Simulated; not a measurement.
**MgS (F-43m): H_i (4-fold void), q = +1**

Wanted: the geometry of H_i (4-fold void) at charge +1 in MgS (F-43m), and the states that it brings. We take a cell of 72 host atoms with 1 H put in.

Program: an electronic-structure code. Level of theory: plane-wave PAW DFT, PBEsol; relaxation and single points of a defect supercell at fixed charge in a uniform background. Results are calculated unless marked as measured.

Report form: the programs' logs are mostly left out.

**1. Starting point**

The cell holds 73 atoms: 36 Mg, 36 S and 1 H. Cell: a = 11.989 Å, b = 11.989 Å, c = 15.985 Å, α = 60.0°, β = 60.0°, γ = 60.0°. It derives from MgS (space group F-43m). Nearest the centre at fractional (0.250, 0.250, 0.688): H73 at 0.00 Å, Mg37 at 2.45 Å, Mg39 at 2.45 Å, Mg15 at 2.45 Å, Mg31 at 2.45 Å, S30 at 2.83 Å, S14 at 2.83 Å, S8 at 2.83 Å. The cell carries charge +1.

Coordinates:

The host's dielectric constants go in as inputs: 4.14 for the electrons alone, 6.69 with the ions, computed on the host (DFPT, PBEsol).

The cell's shortest repeat is 12.0 Å.

**2. Geometry, PBEsol**

Random displacements of about 0.03 Å break the site symmetry at the start, so that the relaxation can reach a distorted minimum if there is one. Forces are taken at one point at (¼, ¼, ¼). The cell holds 1 electron fewer than the neutral one, with a uniform background that keeps it neutral on the whole.

Contents of qp1.relax/input.yaml:

```yaml
crystal:
  lattice:
    - [0.0, 2.8257662, 2.8257662]
    - [2.8257662, 0.0, 2.8257662]
    - [2.8257662, 2.8257662, 0.0]
  atoms:
    - { symbol: Mg, position: [0.0, 0.0, 0.0] }
    - { symbol: S, position: [0.25, 0.25, 0.25] }
  supercell: [3, 3, 4]
  defects: [{ interstitial: { symbol: H, position: [0.25, 0.25, 0.6875] } }]
total_charge: 1
basis:
  ecutwfc: 420
  xc_grid: 2
hamiltonian:
  xc: pbesol
kpoints:
  mp_grid: { grid: [1, 1, 1], shift: [0.25, 0.25, 0.25] }
scf:
  occupations: { method: fixed }
  max_iter: 60
output:
  forces: true
  charged_corrections: { epsilon: 4.14, static_epsilon: 6.69 }
relax:
  f_tol: 0.03
  max_steps: 80
  random_displacement: { amplitude: 0.03, seed: 614 }
checkpoint:
  write: "../qp1.relax.run"
  compress: false
  write_wavefunctions: true
  write_every: 100000
```

Run with:

```
> dft run input.yaml --threads 4 --pin off --max-ram 6594MiB --backend cpu --events-out ev --progress --plain --runs-dir out
```

It took 7.3 min on 4 threads of Arm Neoverse V2, shared host; peak memory 3.2 GiB; 28 min of CPU time.

Step by step (22 of 25):

| step | energy less that of the first step (eV) | largest force component (eV/Å) |
| --- | --- | --- |
| 1 | 0.0000 | 0.5014 |
| 2 | -0.3293 | 0.2864 |
| 3 | -0.4760 | 0.3507 |
| 4 | -0.6394 | 0.5142 |
| 6 | -1.1005 | 0.7782 |
| 7 | -1.4820 | 1.3027 |
| 8 | -1.8023 | 1.3876 |
| 9 | -2.2371 | 0.7440 |
| 10 | -2.5092 | 0.8092 |
| 11 | -2.6320 | 0.7053 |
| 12 | -2.7016 | 0.2836 |
| 14 | -2.7487 | 0.0416 |
| 15 | -2.7428 | 0.1141 |
| 16 | -2.7513 | 0.0331 |
| 17 | -2.7530 | 0.0725 |
| 18 | -2.7535 | 0.0719 |
| 19 | -2.7540 | 0.0240 |
| 20 | -2.7540 | 0.0241 |
| 22 | -2.7549 | 0.0258 |
| 23 | -2.7551 | 0.0655 |
| 24 | -2.7553 | 0.0367 |
| 25 | -2.7555 | 0.0236 |

Relaxation step 15 was tried and not accepted.

The atoms that moved most (Å, from the sites as typed, ahead of the random displacement, the mean shift of all atoms taken out):

| atom | dx | dy | dz | length |
| --- | --- | --- | --- | --- |
| H73 | 0.991 | -0.776 | 1.766 | 2.169 |
| Mg61 | -0.231 | 0.243 | 0.198 | 0.390 |
| S38 | 0.134 | -0.142 | -0.182 | 0.267 |
| Mg39 | 0.075 | 0.197 | -0.117 | 0.241 |
| Mg37 | -0.144 | -0.091 | -0.117 | 0.207 |
| Mg45 | 0.068 | -0.092 | 0.102 | 0.154 |
| S32 | -0.042 | 0.047 | -0.050 | 0.080 |
| Mg55 | -0.010 | 0.057 | -0.040 | 0.070 |

The largest force component ends at 0.0236 eV/Å, within the tolerance of 0.03 eV/Å. The energy fell by 2.76 eV, counted from the randomly displaced start.

Neighbours of H73 at the end:

| atom | distance (Å) |
| --- | --- |
| S38 | 1.381 |
| Mg39 | 2.482 |
| S16 | 2.639 |
| Mg37 | 2.691 |
| Mg45 | 2.720 |
| S14 | 2.884 |
| S22 | 2.919 |
| Mg15 | 3.314 |
| Mg23 | 3.333 |

Among the atoms that came to bonding distance: S38–H73 1.38 Å (from 2.83).

**3. Single point**

This run also reports how far each state near the gap is spread.

Contents of qp1.point/input.yaml:

```yaml
crystal:
  checkpoint: "../qp1.relax.run"
  host: checkpoint
total_charge: 1
basis:
  ecutwfc: 420
  xc_grid: 2
hamiltonian:
  xc: pbesol
kpoints:
  mp_grid: { grid: [1, 1, 1], shift: [0.25, 0.25, 0.25] }
scf:
  occupations: { method: fixed }
  max_iter: 60
output:
  forces: true
  eigenvalues: true
  charged_corrections:
    epsilon: 4.14
    static_epsilon: 6.69
    defect_position: [0.25, 0.25, 0.6875]
  eigenstates: { localisation: true }
  populations: true
  band_densities: [{ bands: [v1, v1] }, { bands: [c1, c1] }]
  write_density: true
  write_potential: true
  volumetric_format: npy
checkpoint:
  read: "../qp1.relax.run"
  write: "../qp1.point.run"
  compress: false
  write_wavefunctions: false
  write_every: 100000
```

Elapsed: 25 s, on 4 threads; peak memory 3 GiB.

From eigenstates.tsv, first k-point; energies on the run's zero. The participation number counts the atoms that a state is spread over, of 73; bands count from 0.

| spin | band | energy (eV) | occupation | participation | largest share on | share |
| --- | --- | --- | --- | --- | --- | --- |
| both | 282 | 2.934 | 2.00 | 28.7 | S18 | 0.07 |
| both | 283 | 2.946 | 2.00 | 29.0 | S34 | 0.07 |
| both | 284 | 2.965 | 2.00 | 41.1 | S72 | 0.04 |
| both | 285 | 3.002 | 2.00 | 35.8 | S8 | 0.05 |
| both | 286 | 3.127 | 2.00 | 39.8 | S18 | 0.05 |
| both | 287 | 3.133 | 2.00 | 32.3 | S18 | 0.06 |
| both | 288 | 6.652 | 0.00 | 27.5 | Mg61 | 0.12 |
| both | 289 | 6.986 | 0.00 | 16.3 | Mg61 | 0.14 |
| both | 290 | 7.297 | 0.00 | 61.4 | Mg61 | 0.04 |
| both | 291 | 7.487 | 0.00 | 63.0 | Mg61 | 0.03 |
| both | 292 | 7.514 | 0.00 | 67.6 | Mg45 | 0.03 |

Under PBEsol at one point at (¼, ¼, ¼), the highest filled state is spread over 32 of 73 atoms, and the lowest empty one, 3.52 eV above it, is spread over 27 of 73 atoms.

Löwdin populations of the atoms near the centre, and their excess over far atoms of the same element, which can also hold differences between inequivalent host sites (the log counts sites from 0):

| atom | distance from the centre (Å) | electrons | excess |
| --- | --- | --- | --- |
| H73 | 2.17 | 0.860 | - |
| Mg15 | 2.45 | 8.589 | -0.001 |
| Mg31 | 2.50 | 8.588 | -0.003 |
| Mg37 | 2.53 | 8.587 | -0.004 |
| Mg39 | 2.54 | 8.583 | -0.008 |
| S38 | 2.65 | 6.779 | -0.498 |
| S16 | 2.78 | 7.264 | -0.012 |
| S14 | 2.81 | 7.276 | -0.001 |

Smooth density of the highest filled band in the bc plane at fractional x = 0.250, through the centre, with atoms of H within 0.45 Å of it.

Ten even steps from '0' (0.00 × 1e-3 Å⁻³) to '9' (2.67 × 1e-3 Å⁻³), each cell a mean:
```
2320000000023210000000133100000000
0000000000000000000000000000000000
0000000000000000000000000000000000
1000000000000000000001110001100001
3200000000121000000001331000110013
3210000000011000000000232000000001
0100000000000000000000011000000000
0000000000000000000000000000000000
0000000000000000000000000000000000
0000000000000000000000000000000000
0000000000000000000000000000000000
0000000000000000000000000000000000
0000000000000000000000000000000000
0000000000000000000000000000000000
0000000000000000000000000000000000
0000111000110000110001100000000000
2100011000232000010001221000000001
1100000000122000000000221000000001
0000000000000000000000000000000000
0000000000000000000000000000000000
0000111000000001210000000011100000
2001232100221002331002320012320012
7410122101475101232004984101220026
8730001000378410011002797200010014
```
Columns run along b (12.0 Å), rows up along c (16.0 Å). Atoms in or near the plane, at fractional coordinates: H at (0.46, 0.62).

Smooth density of the lowest empty band in the bc plane at fractional x = 0.250, through the centre, with atoms of H within 0.45 Å of it.

Values in units of 1e-2 Å⁻³, 13 rows by 16 columns, each cell a mean:
```
0.1 0.1 0.1 0.2 0.2 0.2 0.2 0.2 0.1 0.1 0.1 0.1 0.1 0.1 0.1 0.1
0.1 0.1 0.1 0.1 0.1 0.1 0.1 0.1 0.1 0.1 0.1 0.1 0.0 0.0 0.1 0.1
0.1 0.0 0.0 0.0 0.0 0.0 0.0 0.0 0.0 0.1 0.1 0.0 0.0 0.0 0.1 0.1
0.1 0.1 0.1 0.1 0.1 0.1 0.2 0.2 0.1 0.1 0.1 0.1 0.1 0.1 0.1 0.1
0.1 0.1 0.0 0.1 0.1 0.3 2.4 6.3 1.0 0.2 0.1 0.0 0.1 0.1 0.1 0.1
0.1 0.1 0.1 0.1 0.1 0.1 0.5 3.0 1.5 0.3 0.1 0.0 0.0 0.1 0.1 0.1
0.1 0.1 0.1 0.2 0.1 0.1 0.1 0.1 0.1 0.1 0.1 0.0 0.1 0.1 0.2 0.2
0.1 0.1 0.1 0.1 0.2 0.1 0.1 0.1 0.1 0.1 0.1 0.0 0.1 0.1 0.2 0.2
0.1 0.0 0.0 0.1 0.1 0.1 0.1 0.1 0.1 0.1 0.1 0.1 0.0 0.1 0.1 0.1
0.1 0.1 0.1 0.1 0.1 0.1 0.1 0.1 0.1 0.1 0.1 0.1 0.1 0.1 0.1 0.1
0.1 0.1 0.1 0.1 0.1 0.1 0.1 0.1 0.1 0.1 0.1 0.1 0.1 0.1 0.1 0.1
0.1 0.0 0.0 0.1 0.1 0.1 0.1 0.0 0.0 0.1 0.1 0.0 0.0 0.0 0.1 0.1
0.0 0.0 0.1 0.1 0.1 0.1 0.1 0.1 0.1 0.1 0.1 0.0 0.1 0.1 0.1 0.1
```
Columns run along b (12.0 Å), rows up along c (16.0 Å). Atoms in or near the plane, at fractional coordinates: H at (0.46, 0.62).

Valence density in the bc plane at fractional x = 0.250, through the centre, with atoms of H within 0.45 Å of it. It is the smooth field of the valence electrons, not physical close to the nuclei.

Values in units of 1e-1 e/Å³, 13 rows by 16 columns, each cell a mean:
```
0.7 0.8 0.4 0.2 0.2 0.6 0.8 0.5 0.2 0.2 0.4 0.8 0.7 0.3 0.2 0.3
0.4 0.5 0.5 0.4 0.4 0.4 0.5 0.5 0.4 0.3 0.3 0.4 0.6 0.5 0.3 0.3
1.6 0.8 0.5 0.5 0.8 1.8 1.1 0.5 0.4 0.6 1.3 1.4 0.6 0.5 0.5 1.0
1.1 0.9 0.4 0.2 0.3 0.9 1.2 0.6 0.2 0.2 0.6 1.2 0.7 0.3 0.2 0.4
0.4 0.5 0.5 0.3 0.2 0.4 2.3 5.5 1.0 0.3 0.3 0.4 0.6 0.4 0.2 0.2
1.1 0.7 0.6 0.5 0.7 1.1 1.2 3.3 1.9 0.8 1.0 1.0 0.6 0.5 0.5 0.9
1.7 1.1 0.4 0.3 0.5 1.7 1.4 0.6 0.3 0.4 0.9 1.9 0.9 0.4 0.3 0.6
0.4 0.6 0.5 0.2 0.2 0.3 0.6 0.5 0.3 0.2 0.2 0.5 0.6 0.4 0.2 0.2
0.7 0.6 0.6 0.5 0.6 0.7 0.6 0.6 0.5 0.5 0.7 0.6 0.6 0.6 0.5 0.6
1.9 1.1 0.4 0.3 0.6 1.7 1.5 0.5 0.3 0.4 1.3 1.9 0.8 0.4 0.4 0.8
0.5 0.7 0.4 0.2 0.2 0.4 0.6 0.5 0.2 0.2 0.3 0.6 0.6 0.3 0.2 0.2
0.5 0.6 0.6 0.5 0.4 0.5 0.5 0.6 0.5 0.4 0.5 0.5 0.6 0.5 0.4 0.5
1.9 1.0 0.5 0.4 0.7 1.7 1.4 0.5 0.4 0.5 1.4 1.7 0.7 0.4 0.4 1.0
```
Columns run along b (12.0 Å), rows up along c (16.0 Å). Atoms in or near the plane, at fractional coordinates: H at (0.46, 0.62).

**4. One more run at this charge**

A result that moves with a numerical setting isn't converged in it, so settings are changed against the first run's last step.

Contents of qp1.try2/input.yaml:

```yaml
crystal:
  lattice:
    - [0.0, 8.4772986, 8.4772986]
    - [8.4772986, 0.0, 8.4772986]
    - [11.3030648, 11.3030648, 0.0]
  atoms:
    - { symbol: Mg, position: [-0.00039856, -0.00371366, 0.00146665] }
    - { symbol: S, position: [0.08391906, 0.08074782, 0.06245024] }
[... 5 atom lines left out ...]
    - { symbol: S, position: [0.08369162, 0.07932661, 0.81375874] }
    - { symbol: Mg, position: [9.376e-05, 0.33001641, 0.00050187] }
[... 4 atom lines left out ...]
    - { symbol: S, position: [0.08259742, 0.41452348, 0.56427584] }
    - { symbol: Mg, position: [-0.00053497, 0.32765896, 0.75251074] }
    - { symbol: S, position: [0.08654431, 0.41339587, 0.81113756] }
[... 13 atom lines left out ...]
    - { symbol: S, position: [0.41712323, 0.07769833, 0.56412538] }
    - { symbol: Mg, position: [0.33254375, -0.00494038, 0.75195704] }
    - { symbol: S, position: [0.41914654, 0.07494537, 0.81474678] }
[... 4 atom lines left out ...]
    - { symbol: Mg, position: [0.32975063, 0.32309679, 0.49457706] }
    - { symbol: S, position: [0.38985849, 0.42190256, 0.57004367] }
    - { symbol: Mg, position: [0.33377655, 0.31900977, 0.76704696] }
[... 33 atom lines left out ...]
    - { symbol: H, position: [0.25013151, 0.45816056, 0.61868478] }
  host:
    repeats: [3, 3, 4]
    atoms:
      - { symbol: Mg, position: [0.0, 0.0, 0.0] }
      - { symbol: S, position: [0.25, 0.25, 0.25] }
total_charge: 1
basis:
  ecutwfc: "500 eV"
  xc_grid: 2
hamiltonian:
  xc: pbesol
kpoints:
  mp_grid: { grid: [1, 1, 1], shift: [0.25, 0.25, 0.25] }
scf:
  occupations: { method: fixed }
  lower_state_search: "off"
  convergence: { dr2_threshold: 1.0e-11 }
  max_iter: 60
output:
  forces: true
  eigenvalues: true
  charged_corrections:
    epsilon: 4.14
    static_epsilon: 6.69
    defect_position: [0.25, 0.25, 0.6875]
```

It took 54 s on 4 threads; peak memory 3.7 GiB.

The change under test: scf.lower_state_search = "off", basis.ecutwfc = "500 eV" (was 420) and scf.convergence.dr2_threshold = 1e-11. Keys that steer the run, such as step limits, occupations and the start, can differ too, as the input shows.

The energy moves by -0.013 eV against the sound run on this structure.

From the caveats of place-levels on the PBEsol run of this state at one point at (¼, ¼, ¼), each cut to its opening words:

- charge +1: how wide its charge is, is not read beside other atoms or cores, and a band state would take no correction

**5. Outcome**

```
charge                                                                 : +1
total moment                                                           : none, the run has no spin polarisation
energy gained in the first finished relaxation of this state as set up : 2.76 eV, from the start as set up
largest displacement from the places given at the start                : 2.17 Å
neighbours of H73                                                      : S 1.38, Mg 2.48, S 2.64, Mg 2.69, Mg 2.72, S 2.88, S 2.92 Å
correction by place-levels, image charge and alignment (PBEsol)        : 0.24 eV
highest filled state at the first k-point                              : spread over 32 of 73 atoms
lowest empty state at the first k-point                                : 3.52 eV above it, spread over 27 of 73 atoms
```

At charge +1 the cell relaxes by 2.76 eV from its start (a figure that depends in part on that start) in its first finished relaxation; after the last one (PBEsol) atoms stand up to 2.17 Å from the places given at the start; at the first k-point the highest filled state is spread over 32 of 73 atoms and the lowest empty one lies 3.52 eV above it. place-levels (PBEsol) holds charge +1 at 0 μB, and puts (+1/0) at 2.47 eV (no change of the lowest state) above the valence top, with a gap of 3.32 eV. The energy fell by 2.755 eV from the randomly displaced start; against the sites as typed, H73 ends farthest off, by 2.17 Å, once the mean shift is taken out. H73 ends 2.17 Å from where it was put, so the defect's name tells the start alone. What this leaves open: one k-point off the zone centre stands for the whole zone; PBEsol makes the gap too small and tends to spread out bound carriers.

[Logs are printed without paths, hosts, clocks, repeated set-up lines and the standing remarks that a program may print on its own settings, such as how far it seeks lower states.]

[Hosts, paths, dates, database ids (printed as entryN), source tags and the programs' standing remarks are cut or masked in the printed files.]

[A defect's name tells the site on which it was built; relaxed atoms can leave that site.]

[For some hosts the program warned that the k-mesh of the response run may be too coarse for force constants and the static dielectric constant; such warnings are not shown here.]
